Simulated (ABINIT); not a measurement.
## BaO (Fm-3m): G0W0 in ABINIT against the wavefunction cutoff in GW

Aim: move the wavefunction cutoff in GW of a G0W0 run on BaO (Fm-3m) over a wide range.

Method: LDA and many-body steps on it, plane waves, in ABINIT 10.8.3.

The database entry behind the starting cell differs from later determinations by our own check (about 0.7 % short), so it need not match the best structure at ambient conditions.

## (1) Starting point

Symmetry: Fm-3m, No. 225, cubic system. Conventional cell: a = 5.500 Å, b = 5.500 Å, c = 5.500 Å, α = 90.00°, β = 90.00°, γ = 90.00°. Nearest to Ba lie 6 O at 2.75 Å. O has 6 Ba at 2.75 Å nearest. Farther neighbours and most contacts between anions are not listed.

The cell and positions come from the Crystallography Open Database and are kept as given unless a step says otherwise. Spin-orbit coupling is left out unless a step names it.

## (2) Screening, 4×4×4 mesh, 31 bands, screening to 106.1 eV

This step: ABINIT 10.8.3; RPA screening on LDA, plane waves, norm-conserving pseudopotentials.

The RPA dielectric matrix is built and inverted for each q.

run.abi reads:

```
acell 3*1.0 Angstrom
rprim 
  -0.000000000000 2.750000000000 2.750000000000
  2.750000000000 -0.000000000000 2.750000000000
  2.750000000000 2.750000000000 -0.000000000000
ntypat 2
znucl 56 8
natom 2
typat 1 2
xred 
  0.000000000000 0.000000000000 0.000000000000
  0.500000000000 0.500000000000 0.500000000000
pp_dirpath "pseudos"
pseudos "Ba.upf, O.upf"
ecut 36
ngkpt 4 4 4
nshiftk 1
shiftk 0 0 0
kptopt 1
chksymbreak 0
istwfk *1
occopt 1
irdwfk 1
optdriver 3
nband 31
ecuteps 3.9
inclvkb 2
awtr 1
symchi 1
ecutwfn 10.8
indata_prefix "in"
outdata_prefix "out"
tmpdata_prefix "tmp"
```

On the command line:

```sh
$ OMP_NUM_THREADS=1 mpirun -n 4 abinit run.abi > log
```

The log of the run:

```text
.Version 10.8.3 of ABINIT. v10.8.2 released Aug 2026.

 Symmetries : space group Fm -3 m (#225); Bravais cF (face-center cubic)
[... echo of the input left out ...]
== DATASET  1 ==================================================================
-   mpi_nproc: 4, omp_nthreads: 1 (-1 if OMP is not activated)

--- !DatasetInfo
iteration_state: {dtset: 1, }
dimensions: {natom: 2, nkpt: 8, mband: 31, nsppol: 1, nspinor: 1, nspden: 1, mpw: 531, }
cutoff_energies: {ecut:  10.8, pawecutdg:  -1.0, }
electrons: {nelect:   1.60000000E+01, charge:   0.00000000E+00, occopt:   1.00000000E+00, tsmear:   1.00000000E-02, }

 SCREENING: Calculation of the susceptibility and dielectric matrices

 Based on a program developped by R.W. Godby, V. Olevano, G. Onida, and L. Reining.
 Incorporated in ABINIT by V. Olevano, G.-M. Rignanese, and M. Torrent.
.Using double precision arithmetic ; gwpc =  8

[... cell and pseudopotentials left out ...]
--------------------------------------------------------------------------------

 ==== K-mesh for the wavefunctions ====
 Number of points in the irreducible wedge :     8
[... list of points left out ...]
 Together with 48 symmetry operations and time-reversal symmetry
 yields    64 points in the full Brillouin Zone.

 ==== Q-mesh for the screening function ====
 Number of points in the irreducible wedge :     8
[... list of points left out ...]
 Together with 48 symmetry operations and time-reversal symmetry
 yields    64 points in the full Brillouin Zone.

 setmesh: FFT mesh size selected  =    18x   18x   18
          total number of points  =         5832

 vcoul_init : cutoff-mode = AUXILIARY_FUNCTION
 q-points for optical limit:   1
     1)      0.000010    0.000020    0.000030

- screening: taking advantage of time-reversal symmetry
- Maximum band index for partially occupied states nbvw = 8
- Remaining bands to be divided among processors   nbcw = 23
- Number of bands treated by each node ~5

 Number of electrons calculated from density =   15.9198; Expected =   16.0000
 average of density, n =  0.056717
 r_s =    1.6146
 omega_plasma =   22.9727 [eV]

 calculating chi0 at frequencies [eV] :
  1    0.000000E+00    0.000000E+00
  2    0.000000E+00    2.297272E+01

--------------------------------------------------------------------------------
  q-point number  1        q = ( 0.000000, 0.000000, 0.000000) [r.l.u.]
--------------------------------------------------------------------------------
[... chi0 elements left out ...]
 For q-point:  0.000010 0.000020 0.000030
  dielectric constant =   4.4573
  dielectric constant without local fields =   4.9327

  Average fulfillment of the sum rule on Im[epsilon] for q-point    1 :     43.23  [%]
[... wings left out ...]
  q-point number  2        q = ( 0.250000, 0.000000, 0.000000) [r.l.u.]
--------------------------------------------------------------------------------
[... chi0 elements left out ...]
  Average fulfillment of the sum rule on Im[epsilon] for q-point    2 :     71.45  [%]

 [... 6 further q-points ...]
```

Run time: 2.7 s. Hardware: 4 MPI ranks of Arm Neoverse V2, shared host; peak memory 0.08 GiB; 10 s of CPU time.

Numbers from this step:

```
ε∞ with local fields, on this mesh, along the program's q direction : 4.457
the same without local fields                                       : 4.933
plasma frequency                                                    : 22.97 eV
plane waves in the screening matrix                                 : 113
```

Local fields lower ε∞ by 10 %. On a Γ-centred mesh this coarse the value itself is usually too large, while a short band sum pulls it down.

## (3) 10.8 Ha

This step: G0W0 on LDA, plane waves, norm-conserving pseudopotentials.

run.abi: that of step 2 with these lines changed.

```diff
@@ -23,8 +23,17 @@
 irdwfk 1
-optdriver 3
+optdriver 4
 nband 31
+gwcalctyp 0
+ecutsigx 10.8
+symsigma 1
+nkptgw 2
+kptgw 
+  0.5000000000 0.5000000000 0.0000000000
+  0.0000000000 0.0000000000 0.0000000000
+bdgw 
+  6 10
+  6 12
 ecuteps 3.9
-inclvkb 2
-awtr 1
-symchi 1
+irdscr 1
+ppmodel 1
 ecutwfn 10.8
```

The log of the run:

```text
.Version 10.8.3 of ABINIT. v10.8.2 released Aug 2026.

 Symmetries : space group Fm -3 m (#225); Bravais cF (face-center cubic)
[... echo of the input left out ...]
== DATASET  1 ==================================================================
-   mpi_nproc: 4, omp_nthreads: 1 (-1 if OMP is not activated)

--- !DatasetInfo
iteration_state: {dtset: 1, }
dimensions: {natom: 2, nkpt: 8, mband: 31, nsppol: 1, nspinor: 1, nspden: 1, mpw: 531, }
cutoff_energies: {ecut:  10.8, pawecutdg:  -1.0, }
electrons: {nelect:   1.60000000E+01, charge:   0.00000000E+00, occopt:   1.00000000E+00, tsmear:   1.00000000E-02, }

 SIGMA: Calculation of the GW corrections

 Based on a program developped by R.W. Godby, V. Olevano, G. Onida, and L. Reining.
 Incorporated in ABINIT by V. Olevano, G.-M. Rignanese, and M. Torrent.
.Using double precision arithmetic ; gwpc =  8

[... cell and pseudopotentials left out ...]
--------------------------------------------------------------------------------

 ==== K-mesh for the wavefunctions ====
 Number of points in the irreducible wedge :     8
[... list of points left out ...]
 Together with 48 symmetry operations and time-reversal symmetry
 yields    64 points in the full Brillouin Zone.

 ==== Q-mesh for screening function ====
 Number of points in the irreducible wedge :     8
[... list of points left out ...]
 Together with 48 symmetry operations and time-reversal symmetry
 yields    64 points in the full Brillouin Zone.

 vcoul_init : cutoff-mode = AUXILIARY_FUNCTION
 q-points for optical limit:   1
     1)      0.000010    0.000020    0.000030
 setmesh: FFT mesh size selected  =    24x   24x   24
          total number of points  =        13824

 Number of electrons calculated from density =   15.9198; Expected =   16.0000
 average of density, n =  0.056717
 r_s =    1.6146
 omega_plasma =   22.9727 [eV]

 === KS Band Gaps ===
  >>>> For spin  1
   Minimum direct gap =   1.8012 [eV], located at k-point      :   0.5000  0.5000  0.0000
   Fundamental gap    =   1.8012 [eV], Top of valence bands at :   0.5000  0.5000  0.0000
                                       Bottom of conduction at :   0.5000  0.5000  0.0000
 SIGMA fundamental parameters:
 PLASMON POLE MODEL  1
 number of plane-waves for SigmaX                  531
 number of plane-waves for SigmaC and W            113
 number of plane-waves for wavefunctions           531
 number of bands                                    31
 number of independent spin polarizations            1
 number of spinorial components                      1
 number of k-points in IBZ                           8
 number of q-points in IBZ                           8
 number of symmetry operations                      48
 number of k-points in BZ                           64
 number of q-points in BZ                           64
 number of frequencies for dSigma/dE                 9
 frequency step for dSigma/dE [eV]                0.25
 number of omega for Sigma on real axis              0
 max omega for Sigma on real axis  [eV]           0.00
 zcut for avoiding poles [eV]                     0.10

 EPSILON^-1 parameters (SCR file):
 dimension of the eps^-1 matrix on file            113
 dimension of the eps^-1 matrix used               113
 number of plane-waves for wavefunctions           531
 number of bands                                    31
 number of q-points in IBZ                           8
 number of frequencies                               2
 number of real frequencies                          1
 number of imag frequencies                          1

 matrix elements of self-energy operator (all in [eV])

 Perturbative Calculation

--- !SelfEnergy_ee
iteration_state: {dtset: 1, }
kpoint     : [   0.500,    0.500,    0.000, ]
spin       : 1
KS_gap     :    1.801
QP_gap     :    2.965
Delta_QP_KS:    1.163
data: !SigmaeeData |
     Band     E0 <VxcDFT>   SigX SigC(E0)      Z dSigC/dE  Sig(E)    E-E0       E
        6   5.226 -17.755 -22.382   4.599   0.780  -0.283 -17.777  -0.022   5.204
        7   5.226 -17.755 -22.382   4.599   0.780  -0.283 -17.777  -0.022   5.204
        8   5.446 -17.760 -22.244   4.453   0.784  -0.275 -17.785  -0.025   5.421
        9   7.248  -9.092  -4.484  -3.266   0.848  -0.179  -7.953   1.139   8.386
       10  11.511 -11.810  -6.603  -3.354   0.838  -0.193 -10.256   1.554  13.066

--- !SelfEnergy_ee
iteration_state: {dtset: 1, }
kpoint     : [   0.000,    0.000,    0.000, ]
spin       : 1
KS_gap     :    3.878
QP_gap     :    5.046
Delta_QP_KS:    1.168
data: !SigmaeeData |
     Band     E0 <VxcDFT>   SigX SigC(E0)      Z dSigC/dE  Sig(E)    E-E0       E
        6   4.993 -17.741 -22.473   4.726   0.776  -0.289 -17.745  -0.004   4.989
[...]
10  10.087 -10.120  -4.930  -3.484   0.844  -0.185  -8.680   1.440  11.527
       11  10.087 -10.120  -4.930  -3.484   0.844  -0.185  -8.680   1.440  11.527
       12  10.087 -10.120  -4.930  -3.484   0.844  -0.185  -8.680   1.440  11.527

== END DATASET(S) ==============================================================
================================================================================

 -outvars: echo values of variables after computation  --------
           etotal      0.0000000000E+00
            nband          31
             nkpt           8
          spgroup         225
 [... the other variables as echoed above ...]

 Calculation completed.
```

Elapsed: 2.3 s, on 4 MPI ranks; peak memory 0.08 GiB; 8.8 s of CPU time.

Numbers from this step:

```yaml
g0w0_gap_on_the_points_computed: 2.965 eV
starting_gap_on_the_mesh: 1.801 eV
k_of_the_valence_top: 0.5, 0.5, 0
k_of_the_conduction_bottom: 0.5, 0.5, 0
z_at_the_valence_top: 0.784
z_at_the_conduction_bottom: 0.848
least_direct_g0w0_gap_on_the_computed_points: 2.965 eV
```

## (4) Screening, 4×4×4 mesh, 31 bands, screening to 106.1 eV

This step: RPA screening on LDA, plane waves, norm-conserving pseudopotentials.

run.abi: that of step 3 with these lines changed.

```diff
@@ -23,18 +23,9 @@
 irdwfk 1
-optdriver 4
+optdriver 3
 nband 31
-gwcalctyp 0
-ecutsigx 10.8
-symsigma 1
-nkptgw 2
-kptgw 
-  0.5000000000 0.5000000000 0.0000000000
-  0.0000000000 0.0000000000 0.0000000000
-bdgw 
-  6 10
-  6 12
 ecuteps 3.9
-irdscr 1
-ppmodel 1
-ecutwfn 10.8
+inclvkb 2
+awtr 1
+symchi 1
+ecutwfn 18
 indata_prefix "in"
```

The log of the run:

```text
.Version 10.8.3 of ABINIT. v10.8.2 released Aug 2026.

 Symmetries : space group Fm -3 m (#225); Bravais cF (face-center cubic)
[... echo of the input left out ...]
== DATASET  1 ==================================================================
-   mpi_nproc: 4, omp_nthreads: 1 (-1 if OMP is not activated)

--- !DatasetInfo
iteration_state: {dtset: 1, }
dimensions: {natom: 2, nkpt: 8, mband: 31, nsppol: 1, nspinor: 1, nspden: 1, mpw: 1036, }
cutoff_energies: {ecut:  18.0, pawecutdg:  -1.0, }
electrons: {nelect:   1.60000000E+01, charge:   0.00000000E+00, occopt:   1.00000000E+00, tsmear:   1.00000000E-02, }

 SCREENING: Calculation of the susceptibility and dielectric matrices

 Based on a program developped by R.W. Godby, V. Olevano, G. Onida, and L. Reining.
 Incorporated in ABINIT by V. Olevano, G.-M. Rignanese, and M. Torrent.
.Using double precision arithmetic ; gwpc =  8

[... cell and pseudopotentials left out ...]
--------------------------------------------------------------------------------

 ==== K-mesh for the wavefunctions ====
 Number of points in the irreducible wedge :     8
[... list of points left out ...]
 Together with 48 symmetry operations and time-reversal symmetry
 yields    64 points in the full Brillouin Zone.

 ==== Q-mesh for the screening function ====
 Number of points in the irreducible wedge :     8
[... list of points left out ...]
 Together with 48 symmetry operations and time-reversal symmetry
 yields    64 points in the full Brillouin Zone.

 setmesh: FFT mesh size selected  =    24x   24x   24
          total number of points  =        13824

 vcoul_init : cutoff-mode = AUXILIARY_FUNCTION
 q-points for optical limit:   1
     1)      0.000010    0.000020    0.000030

- screening: taking advantage of time-reversal symmetry
- Maximum band index for partially occupied states nbvw = 8
- Remaining bands to be divided among processors   nbcw = 23
- Number of bands treated by each node ~5

 Number of electrons calculated from density =   15.9906; Expected =   16.0000
 average of density, n =  0.056969
 r_s =    1.6122
 omega_plasma =   23.0237 [eV]

 calculating chi0 at frequencies [eV] :
  1    0.000000E+00    0.000000E+00
  2    0.000000E+00    2.302370E+01

--------------------------------------------------------------------------------
  q-point number  1        q = ( 0.000000, 0.000000, 0.000000) [r.l.u.]
--------------------------------------------------------------------------------
[... chi0 elements left out ...]
 For q-point:  0.000010 0.000020 0.000030
  dielectric constant =   4.3642
  dielectric constant without local fields =   4.8310

  Average fulfillment of the sum rule on Im[epsilon] for q-point    1 :     43.35  [%]
[... wings left out ...]
  q-point number  2        q = ( 0.250000, 0.000000, 0.000000) [r.l.u.]
--------------------------------------------------------------------------------
[... chi0 elements left out ...]
  Average fulfillment of the sum rule on Im[epsilon] for q-point    2 :     71.40  [%]

 [... 6 further q-points ...]
```

Wall time 3.5 s (4 MPI ranks); peak memory 0.36 GiB.

Numbers from this step:

```
ε∞ with local fields, on this mesh, along the program's q direction : 4.364
the same without local fields                                       : 4.831
plasma frequency                                                    : 23.02 eV
plane waves in the screening matrix                                 : 113
```

## (5) 18 Ha

The self-energy is evaluated for the states that the input lists, and the levels follow from it, in one-shot runs by the linearised quasiparticle equation.

This step: G0W0 on LDA, plane waves, norm-conserving pseudopotentials.

run.abi: that of step 4 with these lines changed.

```diff
@@ -23,8 +23,17 @@
 irdwfk 1
-optdriver 3
+optdriver 4
 nband 31
+gwcalctyp 0
+ecutsigx 18
+symsigma 1
+nkptgw 2
+kptgw 
+  0.5000000000 0.5000000000 0.0000000000
+  0.0000000000 0.0000000000 0.0000000000
+bdgw 
+  6 10
+  6 12
 ecuteps 3.9
-inclvkb 2
-awtr 1
-symchi 1
+irdscr 1
+ppmodel 1
 ecutwfn 18
```

The log of the run:

```text
.Version 10.8.3 of ABINIT. v10.8.2 released Aug 2026.

 Symmetries : space group Fm -3 m (#225); Bravais cF (face-center cubic)
[... echo of the input left out ...]
== DATASET  1 ==================================================================
-   mpi_nproc: 4, omp_nthreads: 1 (-1 if OMP is not activated)

--- !DatasetInfo
iteration_state: {dtset: 1, }
dimensions: {natom: 2, nkpt: 8, mband: 31, nsppol: 1, nspinor: 1, nspden: 1, mpw: 1036, }
cutoff_energies: {ecut:  18.0, pawecutdg:  -1.0, }
electrons: {nelect:   1.60000000E+01, charge:   0.00000000E+00, occopt:   1.00000000E+00, tsmear:   1.00000000E-02, }

 SIGMA: Calculation of the GW corrections

 Based on a program developped by R.W. Godby, V. Olevano, G. Onida, and L. Reining.
 Incorporated in ABINIT by V. Olevano, G.-M. Rignanese, and M. Torrent.
.Using double precision arithmetic ; gwpc =  8

[... cell and pseudopotentials left out ...]
--------------------------------------------------------------------------------

 ==== K-mesh for the wavefunctions ====
 Number of points in the irreducible wedge :     8
[... list of points left out ...]
 Together with 48 symmetry operations and time-reversal symmetry
 yields    64 points in the full Brillouin Zone.

 ==== Q-mesh for screening function ====
 Number of points in the irreducible wedge :     8
[... list of points left out ...]
 Together with 48 symmetry operations and time-reversal symmetry
 yields    64 points in the full Brillouin Zone.

 vcoul_init : cutoff-mode = AUXILIARY_FUNCTION
 q-points for optical limit:   1
     1)      0.000010    0.000020    0.000030
 setmesh: FFT mesh size selected  =    27x   27x   27
          total number of points  =        19683

 Number of electrons calculated from density =   15.9906; Expected =   16.0000
[...]
number of omega for Sigma on real axis              0
 max omega for Sigma on real axis  [eV]           0.00
 zcut for avoiding poles [eV]                     0.10

 EPSILON^-1 parameters (SCR file):
 dimension of the eps^-1 matrix on file            113
 dimension of the eps^-1 matrix used               113
 number of plane-waves for wavefunctions           965
 number of bands                                    31
 number of q-points in IBZ                           8
 number of frequencies                               2
 number of real frequencies                          1
 number of imag frequencies                          1

 matrix elements of self-energy operator (all in [eV])

 Perturbative Calculation

--- !SelfEnergy_ee
iteration_state: {dtset: 1, }
kpoint     : [   0.500,    0.500,    0.000, ]
spin       : 1
KS_gap     :    1.801
QP_gap     :    3.052
Delta_QP_KS:    1.251
data: !SigmaeeData |
     Band     E0 <VxcDFT>   SigX SigC(E0)      Z dSigC/dE  Sig(E)    E-E0       E
        6   5.226 -18.362 -23.291   4.785   0.772  -0.295 -18.474  -0.112   5.114
        7   5.226 -18.362 -23.291   4.785   0.772  -0.295 -18.474  -0.112   5.114
        8   5.446 -18.354 -23.128   4.630   0.777  -0.287 -18.466  -0.112   5.334
[...]
--- !SelfEnergy_ee
iteration_state: {dtset: 1, }
kpoint     : [   0.000,    0.000,    0.000, ]
spin       : 1
KS_gap     :    3.878
QP_gap     :    5.168
Delta_QP_KS:    1.290
data: !SigmaeeData |
     Band     E0 <VxcDFT>   SigX SigC(E0)      Z dSigC/dE  Sig(E)    E-E0       E
[...]
11  10.087 -10.116  -4.928  -3.479   0.844  -0.185  -8.674   1.442  11.528
       12  10.087 -10.116  -4.928  -3.479   0.844  -0.185  -8.674   1.442  11.528

== END DATASET(S) ==============================================================
================================================================================

 -outvars: echo values of variables after computation  --------
           etotal      0.0000000000E+00
            nband          31
             nkpt           8
          spgroup         225
 [... the other variables as echoed above ...]

 Calculation completed.
```

Elapsed: 2.4 s, on 4 MPI ranks; peak memory 0.1 GiB.

Numbers from this step:

| Property | Result |
| --- | --- |
| G0W0 gap on the points computed | 3.052 eV |
| starting gap on the mesh | 1.801 eV |
| k of the valence top | 0.5, 0.5, 0 |
| k of the conduction bottom | 0.5, 0.5, 0 |
| Z at the valence top | 0.777 |
| Z at the conduction bottom | 0.848 |
| least direct G0W0 gap on the computed points | 3.052 eV |

The gap on the mesh goes from 1.80 eV to 3.05 eV, a correction of +1.25 eV.

[end of part 1 of 2]

[Paths, hosts, dates, memory and timing lines, banners, echoed tables and standing remarks are left out of the program output.]

[Logs are printed without paths, hosts, clocks, repeated set-up lines and the standing remarks that a program may print on its own settings, such as how far it seeks lower states.]

[Runs of the session that timed out or met a known fault of the program may be left out.]

[Hosts, paths, dates, database ids (printed as entryN), source tags and the programs' standing remarks are cut or masked in the printed files.]

[G0W0 gaps are taken among the corrected bands and points alone; a level outside them can change the order at an edge.]

[Where the unnamed code stands beside ABINIT at settings called matched, ABINIT's density can come from a denser mesh and the files from another edition; pairs whose starting gaps differed by over 0.03 eV were left out, so agreement reads better than it is.]
